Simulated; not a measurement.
## In_Zn (0) in a 54-atom cell of ZnS (F-43m)

Aim: the structure, spin and electronic states of In_Zn in ZnS (F-43m) with charge 0. The model is a cell of 54 host atoms with 1 Zn taken out and 1 In put in.

Calculated with an electronic-structure code; plane-wave PAW DFT, r2SCAN; relaxation and single points of a defect supercell.

## (1) Starting point

The cell holds 54 atoms: 26 Zn, 27 S and 1 In. Cell: a = 11.435 Å, b = 11.435 Å, c = 11.435 Å, α = 60.0°, β = 60.0°, γ = 60.0°. It derives from ZnS (space group F-43m). Nearest the centre at fractional (0.667, 0.333, 0.667): In47 at 0.00 Å, S22 at 2.33 Å, S40 at 2.33 Å, S24 at 2.33 Å, S28 at 2.33 Å, Zn43 at 3.81 Å, Zn35 at 3.81 Å, Zn11 at 3.81 Å.

Screening for the image-charge correction: ε∞ = 6.09, ε0 = 9.21, computed on the host (DFPT, PBEsol, on the r2SCAN cell), and a cell off the functional's own equilibrium shifts the ionic part.

The cell's shortest repeat is 11.4 Å.

The total moment is held at 1 μB.

## (2) Geometry, r2SCAN

Each atom starts 0.05 Å or so off its site in a random direction: a symmetric start keeps its symmetry, and would miss off-centre moves and Jahn–Teller distortions. Forces are taken at one point at (¼, ¼, ¼). The electron count is odd, so at least one spin is unpaired; this run locks the moment at 1 μB.

Input file q0_M1.relax/input.yaml:

```yaml
crystal:
  lattice:
    - [0.0, 8.08548368, 8.08548368]
    - [8.08548368, 0.0, 8.08548368]
    - [8.08548368, 8.08548368, 0.0]
  atoms:
    - { symbol: Zn, position: [0.0, 0.0, 0.0] }
    - { symbol: S, position: [0.25, 0.25, 0.25] }
    - { symbol: Zn, position: [0.0, 0.0, 0.33333333] }
    - { symbol: S, position: [0.25, 0.25, 0.58333333] }
    - { symbol: Zn, position: [0.0, 0.0, 0.66666667] }
    - { symbol: S, position: [0.25, 0.25, 0.91666667] }
    - { symbol: Zn, position: [0.0, 0.33333333, 0.0] }
    - { symbol: S, position: [0.25, 0.58333333, 0.25] }
    - { symbol: Zn, position: [0.0, 0.33333333, 0.33333333] }
    - { symbol: S, position: [0.25, 0.58333333, 0.58333333] }
    - { symbol: Zn, position: [0.0, 0.33333333, 0.66666667] }
    - { symbol: S, position: [0.25, 0.58333333, 0.91666667] }
    - { symbol: Zn, position: [0.0, 0.66666667, 0.0] }
    - { symbol: S, position: [0.25, 0.91666667, 0.25] }
    - { symbol: Zn, position: [0.0, 0.66666667, 0.33333333] }
    - { symbol: S, position: [0.25, 0.91666667, 0.58333333] }
    - { symbol: Zn, position: [0.0, 0.66666667, 0.66666667] }
    - { symbol: S, position: [0.25, 0.91666667, 0.91666667] }
    - { symbol: Zn, position: [0.33333333, 0.0, 0.0] }
    - { symbol: S, position: [0.58333333, 0.25, 0.25] }
    - { symbol: Zn, position: [0.33333333, 0.0, 0.33333333] }
    - { symbol: S, position: [0.58333333, 0.25, 0.58333333] }
    - { symbol: Zn, position: [0.33333333, 0.0, 0.66666667] }
    - { symbol: S, position: [0.58333333, 0.25, 0.91666667] }
    - { symbol: Zn, position: [0.33333333, 0.33333333, 0.0] }
    - { symbol: S, position: [0.58333333, 0.58333333, 0.25] }
    - { symbol: Zn, position: [0.33333333, 0.33333333, 0.33333333] }
    - { symbol: S, position: [0.58333333, 0.58333333, 0.58333333] }
    - { symbol: Zn, position: [0.33333333, 0.33333333, 0.66666667] }
    - { symbol: S, position: [0.58333333, 0.58333333, 0.91666667] }
    - { symbol: Zn, position: [0.33333333, 0.66666667, 0.0] }
    - { symbol: S, position: [0.58333333, 0.91666667, 0.25] }
    - { symbol: Zn, position: [0.33333333, 0.66666667, 0.33333333] }
    - { symbol: S, position: [0.58333333, 0.91666667, 0.58333333] }
    - { symbol: Zn, position: [0.33333333, 0.66666667, 0.66666667] }
    - { symbol: S, position: [0.58333333, 0.91666667, 0.91666667] }
    - { symbol: Zn, position: [0.66666667, 0.0, 0.0] }
    - { symbol: S, position: [0.91666667, 0.25, 0.25] }
    - { symbol: Zn, position: [0.66666667, 0.0, 0.33333333] }
    - { symbol: S, position: [0.91666667, 0.25, 0.58333333] }
    - { symbol: Zn, position: [0.66666667, 0.0, 0.66666667] }
    - { symbol: S, position: [0.91666667, 0.25, 0.91666667] }
    - { symbol: Zn, position: [0.66666667, 0.33333333, 0.0] }
    - { symbol: S, position: [0.91666667, 0.58333333, 0.25] }
    - { symbol: Zn, position: [0.66666667, 0.33333333, 0.33333333] }
    - { symbol: S, position: [0.91666667, 0.58333333, 0.58333333] }
    - { symbol: In, position: [0.66666667, 0.33333333, 0.66666667] }
    - { symbol: S, position: [0.91666667, 0.58333333, 0.91666667] }
    - { symbol: Zn, position: [0.66666667, 0.66666667, 0.0] }
    - { symbol: S, position: [0.91666667, 0.91666667, 0.25] }
    - { symbol: Zn, position: [0.66666667, 0.66666667, 0.33333333] }
    - { symbol: S, position: [0.91666667, 0.91666667, 0.58333333] }
    - { symbol: Zn, position: [0.66666667, 0.66666667, 0.66666667] }
    - { symbol: S, position: [0.91666667, 0.91666667, 0.91666667] }
  host:
    repeats: [3, 3, 3]
    atoms:
      - { symbol: Zn, position: [0.0, 0.0, 0.0] }
      - { symbol: S, position: [0.75, 0.75, 0.75] }
basis:
  ecutwfc: 500
  xc_grid: 2
hamiltonian:
  xc: r2scan
  pseudopotentials: { kind: paw, paw: { folder: soft_1 } }
kpoints:
  mp_grid: { grid: [1, 1, 1], shift: [0.25, 0.25, 0.25] }
magnetization:
  spin_polarized: true
  initial_magnetization: 1
  spin_locking: { lock_magnetization: hard }
scf:
  occupations: { method: fixed }
  max_iter: 60
output:
  forces: true
  charged_corrections:
    epsilon: 6.09
    static_epsilon: 9.21
    defect_position: [0.666667, 0.333333, 0.666667]
relax:
  f_tol: 0.02
  max_steps: 80
  random_displacement: { amplitude: 0.05, seed: 9949 }
checkpoint:
  write: "../q0_M1.relax.run"
  compress: false
  write_wavefunctions: true
  write_every: 100000
```

Command:

```sh
> dft run input.yaml --threads 4 --pin off --max-ram 15073MiB --backend cpu --events-out ev --progress --plain --runs-dir out
```

Numbers of over 12 decimals in the logs are rounded to 6 here.

What it wrote:

```text
[... repeated set-up lines and file paths are left out, and long positions are rounded to six places ...]
Warning: This run holds its total moment fixed (magnetization.spin_locking.lock_magnetization: hard) and mixes its density by anderson or broyden (scf.mixing.algorithm, typed or taken by auto). [...]
Engine: dft, aarch64-unknown-linux-gnu
Pseudopotentials: kind: paw
Pseudopotential: Zn, paw, valence charge 12, recommended cutoff 500 eV (meta_gga), soft_1/Zn.paw
Pseudopotential: S, paw, valence charge 6, recommended cutoff 500 eV (meta_gga), soft_1/S.paw
Pseudopotential: In, paw, valence charge 13, recommended cutoff 500 eV (meta_gga), soft_1/In.paw
Functional definition: r2SCAN
  parameter k0 = 0.174
  parameter k1 = 0.065
  parameter a1 = 4.9479
  exchange = r2scan_x(k0 = k0, k1 = k1, a1 = a1)
  correlation = r2scan_c
Crystal: 54 atoms, lattice volume = 1057.178 Å³
Basis set: ecut = 500 eV, 26813 PW (Γ), exchange–correlation on 180×180×180 points (8 copies of the dense FFT grid, shifted against one another)
Bands: 298, of which v1, the nominal top of the filled ones, is band 244 counted from 1 (243 counted from 0)
Symmetry: 1 space group operations
k-points: 1
Non-local potential: Zn, projectors of the file, l = 0: 2, l = 1: 2, l = 2: 3, l = 3: 1
Non-local potential: S, projectors of the file, l = 0: 2, l = 1: 2, l = 2: 1
Non-local potential: In, projectors of the file, l = 0: 2, l = 1: 2, l = 2: 2, l = 3: 1
PAW form: soft (Blöchl's): semilocal exchange-correlation on the pseudo side does not see the compensation charge
PAW frozen core: Zn, regenerated for the run's functional (the file was generated under x = pbe(κ = 0.804, μ = 0.219515), c = pbe(β = 0.066725))
PAW frozen core: S, regenerated for the run's functional (the file was generated under x = pbe(κ = 0.804, μ = 0.219515), c = pbe(β = 0.066725))
PAW frozen core: In, regenerated for the run's functional (the file was generated under x = pbe(κ = 0.804, μ = 0.219515), c = pbe(β = 0.066725))
PAW one-centre angular grid: Zn, 590 points (default); XC on 160 Gauss nodes
PAW one-centre angular grid: S, 302 points (default); XC on 160 Gauss nodes
PAW one-centre angular grid: In, 590 points (default); XC on 160 Gauss nodes
Initial density: superposition of atomic densities (chi_scale 0.1, normalization cell, long waves kept (reshape's long-wave potential 0.17 eV rms))
Starting moments: Σ|m| = 1 μB on 54 of 54 sites
Initial wavefunctions: pseudopotential atomic-orbital guess
Functional: x = r2scan, c = r2scan; τ floored in thin density (d = 2e-4 eV/Å³)
SCF iter   1: F=—  HF=-116586.352195 eV  |F-HF|=—  |Δ(HF+E_count)|=         —  Δρ=2.85e-2 (↑2.63e-2 ↓2.85e-2)  dr2=2.08e1  dr2_τ=1.09e-1  dr2_m=1.57e-2  M=1.000 μB ∫|m|=1.000 μB  β_m=1.20  ethr=3.10e-3  ⟨swp⟩=5.0  Hψ=2198  notcnv=0  defer=92
preconditioner: auto → Resta (q_TF=auto, 2.398 Å⁻¹)  ε∞=5.3  [insulator: Δε(μ)=0.771 eV  Ē_g=12.135 eV  n_scr=258 (ndim 8)  ℏωp=25.2 eV  f_vac=0.000  ε∞_Penn≈5.3]
spin=Collinear: Resta preconditioning applied to the charge; magnetization (m = ρ↑ − ρ↓) channel mixes plain (no charge-response kernel on spin).
SCF iter   2: F=—  HF=-116584.102589 eV  |F-HF|=—  |Δ(HF+E_count)|=    2.25e0  Δρ=1.58e-2 (↑1.58e-2 ↓1.57e-2)  dr2=8.32e0  dr2_τ=1.21e-2  dr2_m=2.78e-4  M=1.000 μB ∫|m|=1.030 μB  β_m=1.20  ethr=3.10e-3  ⟨swp⟩=3.0  Hψ=1087  notcnv=0  defer=100  κ⁻¹=1.0e0(r=1)
SCF iter   3: F=—  HF=-116583.551558 eV  |F-HF|=—  |Δ(HF+E_count)|=   5.51e-1  Δρ=5.62e-3 (↑5.60e-3 ↓5.62e-3)  dr2=1.31e0  dr2_τ=3.24e-3  dr2_m=1.13e-3  M=1.000 μB ∫|m|=1.070 μB  β_m=1.20  ethr=1.71e-3  ⟨swp⟩=4.5  Hψ=1001  notcnv=0  defer=104  κ⁻¹=3.3e-2(r=2)
SCF iter   4: F=—  HF=-116583.520560 eV  |F-HF|=—  |Δ(HF+E_count)|=   3.10e-2  Δρ=2.31e-3 (↑2.07e-3 ↓2.31e-3)  dr2=1.80e-1  dr2_τ=9.38e-4  dr2_m=1.08e-3  M=1.000 μB ∫|m|=1.091 μB  β_m=1.20  ethr=2.70e-4  ⟨swp⟩=3.5  Hψ=1160  notcnv=0  defer=104  κ⁻¹=6.8e-3(r=3)
SCF iter   5: F=—  HF=-116583.556434 eV  |F-HF|=—  |Δ(HF+E_count)|=   3.59e-2  Δρ=1.45e-3 (↑1.45e-3 ↓1.34e-3)  dr2=6.99e-2  dr2_τ=2.38e-4  dr2_m=2.24e-4  M=1.000 μB ∫|m|=1.090 μB  β_m=1.20  ethr=3.70e-5  ⟨swp⟩=2.0  Hψ=990  notcnv=0  defer=105  κ⁻¹=3.4e-3(r=4)
SCF iter   6: F=—  HF=-116583.571872 eV  |F-HF|=—  |Δ(HF+E_count)|=   1.54e-2  Δρ=5.87e-4 (↑5.03e-4 ↓5.87e-4)  dr2=8.82e-3  dr2_τ=4.53e-5  dr2_m=6.92e-5  M=1.000 μB ∫|m|=1.089 μB  β_m=1.20  ethr=1.43e-5  ⟨swp⟩=3.0  Hψ=997  notcnv=0  defer=105  κ⁻¹=2.3e-4(r=5)
SCF iter   7: F=—  HF=-116583.571894 eV  |F-HF|=—  |Δ(HF+E_count)|=   2.20e-5  Δρ=4.23e-4 (↑4.23e-4 ↓3.83e-4)  dr2=4.05e-3  dr2_τ=1.77e-5  dr2_m=1.30e-5  M=1.000 μB ∫|m|=1.088 μB  β_m=1.20  ethr=1.81e-6  ⟨swp⟩=2.0  Hψ=1087  notcnv=0  defer=105  κ⁻¹=1.0e-4(r=6)
SCF iter   8: F=—  HF=-116583.572267 eV  |F-HF|=—  |Δ(HF+E_count)|=   3.73e-4  Δρ=1.31e-4 (↑1.31e-4 ↓1.14e-4)  dr2=4.40e-4  dr2_τ=2.08e-6  dr2_m=5.98e-6  M=1.000 μB ∫|m|=1.088 μB  β_m=1.20  ethr=8.32e-7  ⟨swp⟩=2.0  Hψ=993  notcnv=0  defer=105  κ⁻¹=1.0e-5(r=7)
SCF iter   9: F=—  HF=-116583.572590 eV  |F-HF|=—  |Δ(HF+E_count)|=   3.23e-4  Δρ=1.10e-4 (↑1.08e-4 ↓1.10e-4)  dr2=2.58e-4  dr2_τ=9.49e-7  dr2_m=1.53e-7  M=1.000 μB ∫|m|=1.088 μB  β_m=1.20  ethr=9.04e-8  ⟨swp⟩=2.0  Hψ=977  notcnv=0  defer=105  κ⁻¹=3.0e-6(r=8)
SCF iter  10: F=—  HF=-116583.572728 eV  |F-HF|=—  |Δ(HF+E_count)|=   1.38e-4  Δρ=3.57e-5 (↑3.55e-5 ↓3.57e-5)  dr2=4.17e-5  dr2_τ=1.36e-7  dr2_m=2.57e-7  M=1.000 μB ∫|m|=1.087 μB  β_m=1.20  ethr=5.29e-8  ⟨swp⟩=2.0  Hψ=949  notcnv=0  defer=105  κ⁻¹=1.0e-6(r=8)
SCF iter  11: F=—  HF=-116583.572689 eV  |F-HF|=—  |Δ(HF+E_count)|=   3.88e-5  Δρ=1.94e-5 (↑1.92e-5 ↓1.94e-5)  dr2=1.46e-5  dr2_τ=6.79e-8  dr2_m=3.60e-8  M=1.000 μB ∫|m|=1.087 μB  β_m=1.20  ethr=2.05e-9  ⟨swp⟩=4.0  Hψ=2001  notcnv=0  κ⁻¹=1.5e-6(r=8)
SCF iter  12: F=—  HF=-116583.572678 eV  |F-HF|=—  |Δ(HF+E_count)|=   1.16e-5  Δρ=1.16e-5 (↑1.10e-5 ↓1.16e-5)  dr2=1.36e-6  dr2_τ=1.09e-8  dr2_m=8.84e-8  M=1.000 μB ∫|m|=1.087 μB  β_m=1.20  ethr=2.05e-9  ⟨swp⟩=4.0  Hψ=1934  notcnv=0  κ⁻¹=8.4e-6(r=8)
SCF iter  13: F=-116583.572683 eV  HF=-116583.572681 eV  |F-HF|=2.05e-6  |Δ(HF+E_count)|=   2.94e-6  Δρ=7.28e-6 (↑7.04e-6 ↓7.28e-6)  dr2=7.00e-7  dr2_τ=3.41e-9  dr2_m=3.85e-9  M=1.000 μB ∫|m|=1.087 μB  ethr=2.79e-10  ⟨swp⟩=3.0  Hψ=1539  notcnv=0
SCF 1 converged in 13 iterations: F = -116583.572683 eV  dr2 = 7.00e-7
  greatest PAW one-centre occupation: 0.984 electrons in one spin orbital (limit 2), on the Zn atom at site 36 (counted from 0), in its partial waves of l = 2
[...]
SCF iter   2: F=—  HF=-116584.647150 eV  |F-HF|=—  |Δ(HF+E_count)|=   3.61e-2  Δρ=3.29e-4 (↑3.29e-4 ↓3.29e-4)  dr2=1.92e-3  dr2_τ=1.14e-5  dr2_m=1.05e-5  M=1.000 μB ∫|m|=1.129 μB  β_m=1.20  ethr=1.27e-6  ⟨swp⟩=3.5  Hψ=1309  notcnv=0  defer=105  κ⁻¹=1.0e0(r=1)
SCF iter   3: F=—  HF=-116584.647410 eV  |F-HF|=—  |Δ(HF+E_count)|=   2.60e-4  Δρ=2.37e-4 (↑2.32e-4 ↓2.37e-4)  dr2=1.01e-3  dr2_τ=4.83e-6  dr2_m=4.96e-7  M=1.000 μB ∫|m|=1.129 μB  β_m=1.20  ethr=3.94e-7  ⟨swp⟩=2.0  Hψ=746  notcnv=0  defer=105  κ⁻¹=1.4e-2(r=2)
SCF iter   4: F=—  HF=-116584.647690 eV  |F-HF|=—  |Δ(HF+E_count)|=   2.80e-4  Δρ=5.21e-5 (↑5.21e-5 ↓5.13e-5)  dr2=9.96e-5  dr2_τ=3.99e-7  dr2_m=1.65e-6  M=1.000 μB ∫|m|=1.129 μB  β_m=1.20  ethr=2.08e-7  ⟨swp⟩=2.5  Hψ=981  notcnv=0  defer=105  κ⁻¹=1.7e-3(r=3)
SCF iter   5: F=—  HF=-116584.648349 eV  |F-HF|=—  |Δ(HF+E_count)|=   6.59e-4  Δρ=2.72e-5 (↑2.72e-5 ↓2.56e-5)  dr2=3.75e-5  dr2_τ=7.38e-8  dr2_m=3.56e-7  M=1.000 μB ∫|m|=1.129 μB  β_m=1.20  ethr=2.05e-8  ⟨swp⟩=2.0  Hψ=984  notcnv=0  defer=99  κ⁻¹=9.4e-4(r=4)
SCF iter   6: F=—  HF=-116584.648354 eV  |F-HF|=—  |Δ(HF+E_count)|=   4.74e-6  Δρ=1.37e-5 (↑1.24e-5 ↓1.37e-5)  dr2=9.67e-6  dr2_τ=2.02e-8  dr2_m=1.27e-7  M=1.000 μB ∫|m|=1.129 μB  β_m=1.20  ethr=7.71e-9  ⟨swp⟩=2.5  Hψ=979  notcnv=0  defer=99  κ⁻¹=2.2e-4(r=5)
SCF iter   7: F=—  HF=-116584.648355 eV  |F-HF|=—  |Δ(HF+E_count)|=   1.12e-6  Δρ=6.38e-6 (↑5.92e-6 ↓6.38e-6)  dr2=2.10e-6  dr2_τ=4.92e-9  dr2_m=2.53e-8  M=1.000 μB ∫|m|=1.129 μB  β_m=1.20  ethr=1.99e-9  ⟨swp⟩=2.0  Hψ=984  notcnv=0  defer=99  κ⁻¹=7.2e-5(r=6)
SCF iter   8: F=—  HF=-116584.648355 eV  |F-HF|=—  |Δ(HF+E_count)|=   3.50e-7  Δρ=2.91e-6 (↑2.91e-6 ↓2.79e-6)  dr2=3.46e-7  dr2_τ=1.27e-9  dr2_m=1.01e-8  M=1.000 μB ∫|m|=1.129 μB  β_m=1.20  ethr=4.31e-10  ⟨swp⟩=2.5  Hψ=985  notcnv=0  defer=99  κ⁻¹=1.3e-5(r=7)
SCF iter   9: F=—  HF=-116584.648355 eV  |F-HF|=—  |Δ(HF+E_count)|=   1.55e-7  Δρ=1.42e-6 (↑1.40e-6 ↓1.42e-6)  dr2=9.12e-8  dr2_τ=3.02e-10  dr2_m=9.43e-10  M=1.000 μB ∫|m|=1.129 μB  β_m=1.20  ethr=2.05e-11  ⟨swp⟩=4.0  Hψ=2065  notcnv=0  κ⁻¹=2.6e-6(r=8)
SCF iter  10: F=-116584.648355 eV  HF=-116584.648355 eV  |F-HF|=1.73e-9  |Δ(HF+E_count)|=   4.40e-8  Δρ=8.48e-7 (↑8.48e-7 ↓8.11e-7)  dr2=2.96e-8  dr2_τ=9.65e-11  dr2_m=3.61e-10  M=1.000 μB ∫|m|=1.129 μB  ethr=1.87e-11  ⟨swp⟩=4.0  Hψ=1686  notcnv=0
SCF 5 converged in 10 iterations: F = -116584.648355 eV  dr2 = 2.96e-8
relax step   5: F+E_penalty+E_count = -116584.64835535 eV  Δ(F+E_penalty+E_count) = -1.057e-3 eV  max|allowed force component| = 1.754e-2 eV/Å  Δτ_max = 0.0339 Å  (10 SCF iters, accepted)
NSCF: frozen V_eff on 1 k-points
the band table was solved once a step of the walk had ended and its energy, with any forces and stress, was formed, with the checks that follow a solve (2672 applications of the Hamiltonian). They found nothing against the state; [...]
iter 1 solved again at ethr=6.07e-12 eV; its pass at ethr=3.10e-3 eV (dr2=2.96e-8 eV) is discarded
SCF iter   1: F=—  HF=-116584.648355 eV  |F-HF|=—  |Δ(HF+E_count)|=         —  Δρ=8.48e-7 (↑8.48e-7 ↓8.11e-7)  dr2=2.96e-8  dr2_τ=9.66e-11  dr2_m=3.59e-10  M=1.000 μB ∫|m|=1.129 μB  β_m=1.20  ethr=6.07e-12  ⟨swp⟩=1.0  Hψ=1656  notcnv=0
SCF iter   2: F=-116584.648355 eV  HF=-116584.648355 eV  |F-HF|=3.36e-9  |Δ(HF+E_count)|=   1.99e-9  Δρ=6.35e-7 (↑6.35e-7 ↓6.16e-7)  dr2=1.88e-8  dr2_τ=4.62e-11  dr2_m=2.21e-11  M=1.000 μB ∫|m|=1.129 μB  ethr=6.07e-12  ⟨swp⟩=3.0  Hψ=1533  notcnv=0
SCF 6 converged in 2 iterations: F = -116584.648355 eV  dr2 = 1.88e-8
NSCF: frozen V_eff on 1 k-points
the band table was solved once a step of the walk had ended and its energy, with any forces and stress, was formed, with the checks that follow a solve (1807 applications of the Hamiltonian). They found nothing against the state; [...]
SCF converged after 2 iterations
Stability not checked: this state was not tested for a lower state beside it, because the mixer in use, unlike msr1, does not test its closes by its own steps (another_mixer; see scf.mixing.algorithm and scf.lower_state_search)
Magnetization: 1.0000 μB (244.0000 up, 243.0000 down)
Absolute magnetization: 1.1184 μB (∫|ρ↑−ρ↓|, with the PAW one-centre terms)
Spin contamination: 0.0023 ħ² per cell (⟨S²⟩ above its minimum at these occupations)
Per-site moments (μB) at R_I (Å): [(0.000209656, 0.959807), (0.00769979, 0.949190), (8.880200713805986e-5, 0.959520), [... 51 left out ...]
Free energy (F): -116584.648355 eV
Harris-Foulkes:  -116584.648355 eV  (|F-HF|=3.36e-9)
Internal energy: -116584.648355 eV  (E = F + TS)
E sigma→0 (E₀):  -116584.648355 eV
Fermi energy:    8.195560 (↑ 8.195560, ↓ 5.696089) eV
--- Per-component energies (eV) ---
  E_band       = -43.802422
  E_kinetic    = 6890.813669
  E_local      = -60261.892750  (includes V_loc(G=0)·N_el)
  E_nonlocal   = 22744.018896
  E_hartree    = 23071.959511
  E_xc         = -4224.586698
  E_vxc        = -3844.672247  (∫ρ·V_xc dr)
  E_paw        = -70720.089190  (= ΣΔE_a)
  E_vpaw       = -11904.290040  (= ΣTr[D̂ρ^β])
  E_aug_tail   = 0.001722  (compensation charges beyond the density's cutoff)
  E_vtau       = 188.301172  (kinetic-family band-sum trace: ∫τ·v_τ [+ j·A + Jᵃ·Aᵃ] dr)
  E_ewald      = -34078.127325
  E_core_change = -6.746190  (= ΣΔE_core)
  E_smearing   = -0.000000  (= −TS)
  E_closure    = 0.000000  (closes the sum)
  Σ components = -116584.648355   (vs F -116584.648355, Δ=0.00e0)
--- Forces (eV/Å), atoms counted from 1 ---
  atom   1  Zn     0.01437035     0.00509021     0.00142678
  atom   2  S     -0.00858930     0.00504461     0.01519198
  [... 8 atoms left out ...]
  atom  11  Zn     0.01523510    -0.00287402    -0.00307810
  [... 10 atoms left out ...]
  atom  22  S     -0.00754090     0.00739851    -0.01046848
  [... 1 atom left out ...]
  atom  24  S      0.00303737    -0.00220024     0.01316968
  atom  25  Zn     0.00989389     0.00320041    -0.01165532
  [... 2 atoms left out ...]
  atom  28  S      0.00857833     0.01224860     0.00326143
  [... 6 atoms left out ...]
  atom  35  Zn     0.00172774    -0.00024820    -0.00859143
  [... 4 atoms left out ...]
  atom  40  S      0.00923620     0.00641157     0.00279364
  [... 2 atoms left out ...]
  atom  43  Zn     0.01510612     0.00722803    -0.00112185
  [... 3 atoms left out ...]
  atom  47  In     0.00273755     0.00576759     0.01328032
  [... 5 atoms left out ...]
  atom  53  Zn     0.00478272     0.00865337    -0.00496784
  [... 1 atom left out ...]
  max |Σ_I F_I| component: 1.88e-3 eV/Å
--- Band table (eV) ---
  k-point 0 ↑: bands = ["-8.2883", "-8.2565", "-8.2544", "-7.9581", [... 290 left out ...] "12.9416", "12.9834", "12.9861", "13.0584"]
  k-point 0 ↓: bands = ["-8.1830", "-8.1471", "-8.1448", "-7.9354", [... 290 left out ...] "12.9761", "13.0124", "13.0152", "13.0825"]
--- Relaxed structure (5 steps of the walk, 5 accepted, 0 SCFs on fresh bases) ---
  F+E_penalty+E_count = -116584.64835535 eV   max|allowed force component| = 1.754e-2 eV/Å
  atoms:
    - { symbol: Zn, position: [-4.9811406242658844e-5, -0.001777, -0.000150] }
    - { symbol: S, position: [0.251421, 0.248996, 0.251964] }
    [... 8 atoms left out ...]
    - { symbol: Zn, position: [0.005020, 0.331785, 0.666191] }
    [... 10 atoms left out ...]
    - { symbol: S, position: [0.582087, 0.247791, 0.581979] }
    [... 1 atom left out ...]
    - { symbol: S, position: [0.571916, 0.237346, 0.947468] }
    - { symbol: Zn, position: [0.326187, 0.332807, 0.005254] }
    [... 2 atoms left out ...]
    - { symbol: S, position: [0.572276, 0.611929, 0.572203] }
    [... 6 atoms left out ...]
    - { symbol: Zn, position: [0.326334, 0.670790, 0.667166] }
    [... 4 atoms left out ...]
    - { symbol: S, position: [0.946027, 0.238014, 0.572334] }
    [... 2 atoms left out ...]
    - { symbol: Zn, position: [0.666375, 0.331914, 0.004810] }
    [... 3 atoms left out ...]
    - { symbol: In, position: [0.673253, 0.339173, 0.674648] }
    [... 5 atoms left out ...]
    - { symbol: Zn, position: [0.666298, 0.670518, 0.666201] }
    [... 1 atom left out ...]
```

Run time: 6.4 min. Hardware: 4 threads of Arm Neoverse V2, shared host; peak memory 4.9 GiB.

Relaxation path:

```csv
step,energy less that of the first step (eV),largest force component (eV/Å)
1,0.0000,1.2776
2,-0.8473,0.4524
3,-1.0627,0.1410
4,-1.0746,0.0352
5,-1.0757,0.0175
```

The atoms that moved most (Å, from the sites as typed, ahead of the random displacement, the mean shift of all atoms taken out):

```csv
atom,dx,dy,dz,length
S24,0.147,0.149,-0.193,0.285
S28,0.142,-0.187,0.143,0.275
S40,-0.185,0.140,0.142,0.272
In47,0.112,0.110,0.102,0.187
Zn37,-0.025,0.039,-0.062,0.077
Zn25,0.039,-0.023,-0.061,0.076
Zn51,-0.024,-0.060,0.038,0.075
Zn9,-0.060,-0.023,0.038,0.075
```

The largest force component ends at 0.0175 eV/Å, within the tolerance of 0.02 eV/Å. The energy fell by 1.08 eV, counted from the randomly displaced start.

Neighbours of In47 at the end:

```csv
atom,distance (Å)
S28,2.556
S40,2.556
S24,2.556
S22,2.570
Zn43,3.696
Zn53,3.703
Zn11,3.705
Zn25,3.880
Zn37,3.883
Zn35,3.885
Zn5,3.888
Zn51,3.892
Zn9,3.894
```

[end of part 1 of 2]

[Logs are printed without paths, hosts, clocks, repeated set-up lines and the standing remarks that a program may print on its own settings, such as how far it seeks lower states.]

[Hosts, paths, dates, database ids (printed as entryN), source tags and the programs' standing remarks are cut or masked in the printed files.]

[A defect's name tells the site on which it was built; relaxed atoms can leave that site.]

[For some hosts the program warned that the k-mesh of the response run may be too coarse for force constants and the static dielectric constant; such warnings are not shown here.]
